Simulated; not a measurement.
## Cost against accuracy in the optics of SiS2 (model structure)

How far do the settings move the optical read-outs of SiS2 (model structure)? The structure is a model built here, which may or may not match a known phase.

Calculated with an electronic-structure code; DFT, PBE, plane-wave PAW, default files, scalar-relativistic, independent-particle optical response without local fields.

### 1. The structure

The cell holds 3 atoms: 2 S and 1 Si. Its edges and angles: a = 3.402 Å, b = 3.402 Å, c = 29.282 Å, α = 90.0°, β = 90.0°, γ = 90.0°. All Ge replaced by Si in a single layer of GeS2. Vacuum lies along c. The height across the vacuum is the one that the program set for its solve, not the one typed.

As a file:

```cif
data_structure
_symmetry_space_group_name_H-M 'P 1'
_symmetry_Int_Tables_number 1
_cell_length_a 3.4018
_cell_length_b 3.4018
_cell_length_c 29.2820
_cell_angle_alpha 90.000
_cell_angle_beta 90.000
_cell_angle_gamma 90.000
_cell_volume 338.85
loop_
_atom_site_label
_atom_site_type_symbol
_atom_site_fract_x
_atom_site_fract_y
_atom_site_fract_z
_atom_site_occupancy
S1 S 0.00000 0.00000 0.36799 1
S2 S 0.50000 0.50000 0.27438 1
Si3 Si 0.00000 0.50000 0.32119 1
```

### 2. Relaxation

The structure was built or cut out here, so it is relaxed before any spectrum is computed.

This step: DFT, PBE, plane-wave PAW, default files, scalar-relativistic, relaxation.

The input, input.yaml:

```yaml
crystal:
  lattice:
    - [3.40175097, 0.0, 0.0]
    - [0.0, 3.40175097, 0.0]
    - [0.0, 0.0, 18.80997154]
  atoms:
    - { symbol: S, position: [0.0, 0.0, 0.57286028] }
    - { symbol: S, position: [0.5, 0.5, 0.42713972] }
    - { symbol: Si, position: [0.0, 0.5, 0.5] }
  periodic: [true, true, false]
kpoints:
  mp_grid: { grid: [8, 8, 1] }
scf:
  occupations: { method: fermi_dirac, width: 0.05 }
hamiltonian:
  xc: pbe
  pseudopotentials: { kind: paw }
output:
  forces: true
  stress: true
relax:
  f_tol: 0.02
  max_steps: 50
  cell: {}
```

Command:

```sh
> dft run input.yaml --threads 4 --pin off --max-ram 8192MiB --backend cpu --events-out ev --progress --plain --runs-dir out
```

Numbers of over 12 decimals in the logs are rounded to 6 here.

Output:

```text
[...]
--- Relaxed structure (4 steps of the walk, 4 accepted, 1 SCFs on fresh bases) ---
  F+E_penalty+E_count = -2441.67707306 eV   max|allowed force component| = 3.461e-4 eV/Å   (the final SCF, on the basis selected at the relaxed cell)
  cell:  # Å, volume = 335.3383 Å³
    - [3.384085, 0, 0]
    - [0, 3.384085, 0.0]
    - [0, 0.0, 29.281999]
  atoms:
    - { symbol: S, position: [0, 0, 0.367400] }
    - { symbol: S, position: [0.5, 0.5, 0.274973] }
    - { symbol: Si, position: [0, 0.5, 0.321187] }
[key lines of the parts left out:]
SCF converged after 6 iterations
Free energy (F): -2441.677073 eV
Fermi energy:    -4.741378 eV
P = ½ c Tr σ = 0.0006 N/m
```

The job ended after 7.6 s (4 threads of Intel Xeon Platinum 8259CL at 2.50GHz (Skylake/Cascade Lake), shared host; peak memory 0.57 GiB; 28 s of CPU time).

With the open boundary the program solves in a cell lengthened to 29.3 Å along the normal; volumes below are of that cell.

The steps of the relaxation:

| step | energy less that of the first step (eV) | largest force component (eV/Å) | volume (Å³) |
| --- | --- | --- | --- |
| 1 | 0.0000 | 0.3235 | 338.85 |
| 2 | -0.0076 | 0.0429 | 338.22 |
| 3 | -0.0088 | 0.0056 | 335.90 |
| 4 | -0.0089 | 0.0003 | 335.34 |
| 5* | -0.0088 | 0.0003 | 335.34 |

Relaxation steps marked * repeat the geometry before them on a plane-wave basis chosen anew for their cell, so energy and pressure can jump there.

Forces are held to the 8 operations that the run works with; a distortion that breaks them can't arise in this run.

| cell as run | before | after | change |
| --- | --- | --- | --- |
| a (Å) | 3.402 | 3.384 | -0.5 % |
| b (Å) | 3.402 | 3.384 | -0.5 % |

The atoms that moved most (Å, along periodic axes as changes of fractional coordinates times the final cell, across vacuum about the mean position):

| atom | dx | dy | dz | length |
| --- | --- | --- | --- | --- |
| S1 | 0.000 | 0.000 | -0.017 | 0.017 |
| S2 | 0.000 | 0.000 | 0.017 | 0.017 |

The relaxed structure:

```xyz
3
Lattice="3.3841 0.0000 0.0000 0.0000 3.3841 0.0000 0.0000 0.0000 29.2820" Properties=species:S:1:pos:R:3
S     0.0000    0.0000   10.7582
S     1.6920    1.6920    8.0518
Si    0.0000    1.6920    9.4050
```

The relaxation ends with a largest force component of 3.5e-4 eV/Å.

### 3. Spectrum

The spectrum is a sum over vertical transitions between filled and empty bands at the fixed density, so many empty bands are needed.

This step: DFT, PBE, plane-wave PAW, default files, scalar-relativistic, independent-particle optical response without local fields.

The input, input.yaml:

```yaml
crystal:
  lattice:
    - [3.3840845497, 0.0, 0.0]
    - [0.0, 3.3840845497, 0.0]
    - [0.0, 0.0, 17.71]
  atoms:
    - { symbol: S, position: [0.0, 0.0, 0.5764100532] }
    - { symbol: S, position: [0.5, 0.5, 0.4235899468] }
    - { symbol: Si, position: [0.0, 0.5, 0.5] }
kpoints:
  mp_grid: { grid: [8, 8, 1] }
scf:
  occupations: { method: fixed }
hamiltonian:
  xc: pbe
  pseudopotentials: { kind: paw }
output:
  optics:
    e_range: [0, 12]
    de: 0.05
    sigma: 0.1
    nscf_kmesh: { grid: [14, 14, 1] }
    bands: { spectra_wanted_up_to: 12 }
```

Output:

```text
[...]
Crystal: 3 atoms, lattice volume = 202.815 Å³
Basis set: ecut = 420 eV, 3963 PW (Γ)
Bands: 12, of which v1, the nominal top of the filled ones, is band 8 counted from 1 (7 counted from 0)
[...]
k-points: 15 of 64
[...]
SCF 1 converged in 10 iterations: F = -2441.677206 eV  dr2 = 3.45e-13
[...]
SCF converged after 10 iterations
Free energy (F): -2441.677206 eV
[...]
Fermi energy:    -2.279287 eV
[...]
(head of the table of spectra)
# eps_inf(xx yy zz) = 2.590690 2.590690 2.397333
# eps_inf_bands = all
# eps_inf_summed_bands(xx yy zz) = 2.581858 2.581858 2.389020
# eps_inf_completed(xx yy zz) = 2.590690 2.590690 2.397333
# k_sum = mesh_cells
# eps2_relative_error = 0.0005
# eps_inf_relative_error = 0.0039
# f_sum_n_eff(xx yy zz) = 13.006008 13.006008 13.094631 of n_electrons = 16.000000
# f_sum_n_eff_momentum_only(xx yy zz) = 17.150986 17.150986 17.325835
# n_bands = 37
# n_bands_set_by = photon_energy
# valid_up_to_ev = 16.651214
# evaluated_top_ev = 34.000000
# all_electron_strengths = true
# band_completion = completed
# lanczos_steps = 9
# wanted_up_to_ev = 12.000000
# change_inside_cells = 0.0007 (estimated)
```

Run time: 12 s. Hardware: 4 threads; peak memory 0.79 GiB; 45 s of CPU time.

Numbers from this step:

| Property | Result |
| --- | --- |
| static polarisability along x | 2.242 Å |
| onset (0.5 % absorbance, or the direct gap if higher) | 3.984 eV |
| strongest absorbance peak | 5.405 eV |
| peak absorbance | 29.57 % |
| least direct gap on the mesh | 2.221 eV |
| bands summed | 37 |
| spectra valid up to | 16.65 eV |
| program's estimate of the k-sum error in Im epsilon | 0.05 % |
| electrons in the f-sum | 13.01 |

Absorbance of the free sheet, E ∥ x or y against photon energy; read off at these points:

| photon energy (eV) | absorbance of the free sheet, E ∥ x or y (%) |
| --- | --- |
| 2.000 | 4.7e-5 |
| 2.250 | 0.0480 |
| 2.500 | 0.316 |
| 2.750 | 0.247 |
| 3.000 | 0.188 |
| 3.250 | 0.136 |
| 3.500 | 0.126 |
| 3.750 | 0.164 |
| 4.000 | 0.573 |
| 4.250 | 1.39 |
| 4.500 | 1.29 |
| 4.750 | 4.94 |
| 5.000 | 9.87 |
| 5.250 | 19.7 |
| 5.400 | 29.6 |
| 5.500 | 25.5 |
| 5.750 | 19.5 |
| 6.000 | 14.9 |
| 6.250 | 13.4 |
| 6.500 | 10.9 |
| 6.750 | 9.19 |
| 7.000 | 8.05 |
| 7.250 | 9.72 |
| 7.500 | 11.8 |
| 7.750 | 14.6 |
| 8.000 | 15.9 |
| 8.100 | 19.1 |
| 8.250 | 16.4 |
| 8.500 | 14.8 |
| 8.750 | 12.7 |
| 8.900 | 14.1 |
| 9.000 | 13.8 |
| 9.250 | 12.3 |
| 9.500 | 12.4 |
| 9.600 | 14.1 |
| 9.750 | 12.7 |
| 10.000 | 8.05 |
| 10.250 | 6.97 |
| 10.500 | 7.51 |
| 10.750 | 9.37 |
| 10.850 | 9.92 |
| 11.000 | 8.82 |
| 11.250 | 6.79 |
| 11.500 | 6.04 |
| 11.750 | 6.60 |
| 12.000 | 7.05 |

### 4. Coarser mesh, 6×6×1

The spectrum is a sum over the zone, so the mesh is the first thing to converge.

input.yaml: that of step 3 with these lines changed.

```diff
@@ -21,3 +21,3 @@
     sigma: 0.1
-    nscf_kmesh: { grid: [14, 14, 1] }
+    nscf_kmesh: { grid: [6, 6, 1] }
     bands: { spectra_wanted_up_to: 12 }
```

Output:

```text
[...]
Crystal: 3 atoms, lattice volume = 202.815 Å³
Basis set: ecut = 420 eV, 3963 PW (Γ)
Bands: 12, of which v1, the nominal top of the filled ones, is band 8 counted from 1 (7 counted from 0)
[...]
k-points: 15 of 64
[...]
SCF 1 converged in 10 iterations: F = -2441.677206 eV  dr2 = 3.45e-13
[...]
SCF converged after 10 iterations
Free energy (F): -2441.677206 eV
[...]
Fermi energy:    -2.279287 eV
[...]
(head of the table of spectra)
# eps_inf(xx yy zz) = 2.590359 2.590359 2.397122
# eps_inf_bands = all
# eps_inf_summed_bands(xx yy zz) = 2.581515 2.581515 2.388896
# eps_inf_completed(xx yy zz) = 2.590359 2.590359 2.397122
# k_sum = mesh_cells
# eps2_relative_error = 0.0049
# eps_inf_relative_error = 0.0041
# f_sum_n_eff(xx yy zz) = 13.002921 13.002921 13.094093 of n_electrons = 16.000000
# f_sum_n_eff_momentum_only(xx yy zz) = 17.149990 17.149990 17.324807
# n_bands = 37
# n_bands_set_by = photon_energy
# valid_up_to_ev = 16.651214
# evaluated_top_ev = 34.000000
# all_electron_strengths = true
# band_completion = completed
# lanczos_steps = 9
# wanted_up_to_ev = 12.000000
# change_inside_cells = 0.0016 (estimated)
```

Elapsed: 5.2 s, on 4 threads; peak memory 0.71 GiB; 18 s of CPU time.

This step gave:

- static polarisability along x: 2.241 Å
- peak absorbance: 29.51 %
- program's estimate of the k-sum error in Im epsilon: 0.49 %
- electrons in the f-sum: 13.00

The absorbance of the free sheet has structure finer than the step of the table below, so its rows give means over 0.5 eV, whole bins alone (the curve runs from 0 to 12 eV). Peaks (eV: height): base run 5.40: 29.6, 8.10: 19.1; coarser mesh, 6×6×1 5.40: 29.5, 8.10: 19.0.

The runs together. Absorbance of the free sheet against photon energy; means over each step:

| photon energy (eV) | base run (%) | coarser mesh, 6×6×1 (%) |
| --- | --- | --- |
| 1.5 | 0 | 0 |
| 2.0 | 0.00609 | 0.00604 |
| 2.5 | 0.215 | 0.214 |
| 3.0 | 0.195 | 0.195 |
| 3.5 | 0.134 | 0.135 |
| 4.0 | 0.852 | 0.852 |
| 4.5 | 1.67 | 1.67 |
| 5.0 | 11.0 | 11.0 |
| 5.5 | 23.5 | 23.5 |
| 6.0 | 16.0 | 16.0 |
| 6.5 | 11.1 | 11.1 |
| 7.0 | 8.75 | 8.75 |
| 7.5 | 11.9 | 11.9 |
| 8.0 | 15.8 | 15.8 |
| 8.5 | 14.1 | 14.1 |
| 9.0 | 13.4 | 13.4 |
| 9.5 | 12.6 | 12.6 |
| 10.0 | 8.82 | 8.82 |
| 10.5 | 7.83 | 7.86 |
| 11.0 | 8.65 | 8.62 |
| 11.5 | 6.27 | 6.27 |

The static polarisability stays at 2.24 Å, the least direct gap stays at 2.22 eV, the onset stays at 3.98 eV and the strongest peak stays at 5.40 eV, in 44 % of the base run's time.

### 5. Settings drawn wide

A setting or two is moved away from the usual value to see whether the spectrum cares.

input.yaml: that of step 4 with these lines changed.

```diff
@@ -13,2 +13,3 @@
   occupations: { method: fixed }
+  mixing: { algorithm: anderson, beta: 0.1 }
 hamiltonian:
@@ -21,3 +22,5 @@
     sigma: 0.1
-    nscf_kmesh: { grid: [6, 6, 1] }
+    nscf_kmesh: { grid: [14, 14, 1] }
     bands: { spectra_wanted_up_to: 12 }
+basis:
+  ecutrho_ratio: 9
```

Output:

```text
[...]
Crystal: 3 atoms, lattice volume = 202.815 Å³
Basis set: ecut = 420 eV, 3963 PW (Γ)
Bands: 12, of which v1, the nominal top of the filled ones, is band 8 counted from 1 (7 counted from 0)
[...]
k-points: 15 of 64
[...]
SCF 1 converged in 14 iterations: F = -2441.677066 eV  dr2 = 1.25e-12
[...]
SCF converged after 14 iterations
[...]
Free energy (F): -2441.677066 eV
[...]
Fermi energy:    -2.279252 eV
[...]
(head of the table of spectra)
# eps_inf(xx yy zz) = 2.590708 2.590708 2.397320
# eps_inf_bands = all
# eps_inf_summed_bands(xx yy zz) = 2.581887 2.581887 2.389018
# eps_inf_completed(xx yy zz) = 2.590708 2.590708 2.397320
# k_sum = mesh_cells
# eps2_relative_error = 0.0005
# eps_inf_relative_error = 0.0039
# f_sum_n_eff(xx yy zz) = 13.006706 13.006706 13.095226 of n_electrons = 16.000000
# f_sum_n_eff_momentum_only(xx yy zz) = 17.152181 17.152181 17.326895
# n_bands = 37
# n_bands_set_by = photon_energy
# valid_up_to_ev = 16.654888
# evaluated_top_ev = 34.000000
# all_electron_strengths = true
# band_completion = completed
# lanczos_steps = 9
# wanted_up_to_ev = 12.000000
# change_inside_cells = 0.0007 (estimated)
```

It took 12 s on 4 threads; peak memory 0.84 GiB.

Read-outs, printed or worked out from the files:

| Quantity | Value |
| --- | --- |
| static polarisability along x | 2.242 Å |
| peak absorbance | 29.57 % |
| program's estimate of the k-sum error in Im epsilon | 0.05 % |
| electrons in the f-sum | 13.01 |

The absorbance of the free sheet has structure finer than the step of the table below, so its rows give means over 0.5 eV, whole bins alone (the curve runs from 0 to 12 eV). Peaks (eV: height): base run 5.40: 29.6, 8.10: 19.1; settings drawn wide 5.40: 29.6, 8.10: 19.1.

The runs together. Table of absorbance of the free sheet by photon energy; means over each step:

| photon energy (eV) | base run (%) | settings drawn wide (%) |
| --- | --- | --- |
| 1.5 | 0 | 0 |
| 2.0 | 0.00609 | 0.00609 |
| 2.5 | 0.215 | 0.215 |
| 3.0 | 0.195 | 0.195 |
| 3.5 | 0.134 | 0.134 |
| 4.0 | 0.852 | 0.852 |
| 4.5 | 1.67 | 1.67 |
| 5.0 | 11.0 | 11.0 |
| 5.5 | 23.5 | 23.5 |
| 6.0 | 16.0 | 16.0 |
| 6.5 | 11.1 | 11.1 |
| 7.0 | 8.75 | 8.77 |
| 7.5 | 11.9 | 11.8 |
| 8.0 | 15.8 | 15.8 |
| 8.5 | 14.1 | 14.1 |
| 9.0 | 13.4 | 13.3 |
| 9.5 | 12.6 | 12.6 |
| 10.0 | 8.82 | 8.82 |
| 10.5 | 7.83 | 7.83 |
| 11.0 | 8.65 | 8.64 |
| 11.5 | 6.27 | 6.27 |

The static polarisability stays at 2.24 Å, the least direct gap stays at 2.22 eV, the onset stays at 3.98 eV and the strongest peak stays at 5.40 eV, at about the same cost.

### 6. Cost and result

Times are for 4 threads of Intel Xeon Platinum 8259CL at 2.50GHz (Skylake/Cascade Lake), shared host. The series side by side:

| no. | run | static polarisability along x (Å) | strongest absorbance peak (eV) | onset (0.5 % absorbance, or the direct gap if higher) (eV) | least direct gap on the mesh (eV) | time | memory (GiB) |
| --- | --- | --- | --- | --- | --- | --- | --- |
| 1 | spectrum | 2.242 | 5.405 | 3.984 | 2.221 | 12 s | 0.79 |
| 2 | coarser mesh, 6×6×1 | 2.241 | 5.405 | 3.984 | 2.221 | 5.2 s | 0.71 |
| 3 | settings drawn wide | 2.242 | 5.405 | 3.984 | 2.221 | 12 s | 0.84 |

### 7. Outcome

```json
{"static polarisability along x": "2.24 Å", "onset (0.5 % absorbance, or the direct gap if higher)": "3.98 eV", "strongest absorbance peak": "5.40 eV", "peak absorbance": "29.6 %"}
```

**Reading.** The static polarisability changes by under 1 % in “coarser mesh, 6×6×1” and “settings drawn wide”. The absorbance passes 0.5 % only at 3.98 eV, 1.76 eV above the least direct gap: the lowest transitions are weak or forbidden for this polarisation, or few states take part. Excitons and phonon-assisted transitions are missing, and so are local fields; PBE gaps are as a rule too small, which pulls the onset down and the polarisability up. In the base run ε includes the program's bounded estimate of what the bands above those summed add. In the base run the cell is 17.7 Å high, and the in-plane polarisability is (ε − 1) times that height over 4π; a run in another cell uses its own height.

[Logs are printed without paths, hosts, clocks, repeated set-up lines and the standing remarks that a program may print on its own settings, such as how far it seeks lower states.]

[Hosts, paths, dates, database ids (printed as entryN), source tags and the programs' standing remarks are cut or masked in the printed files.]
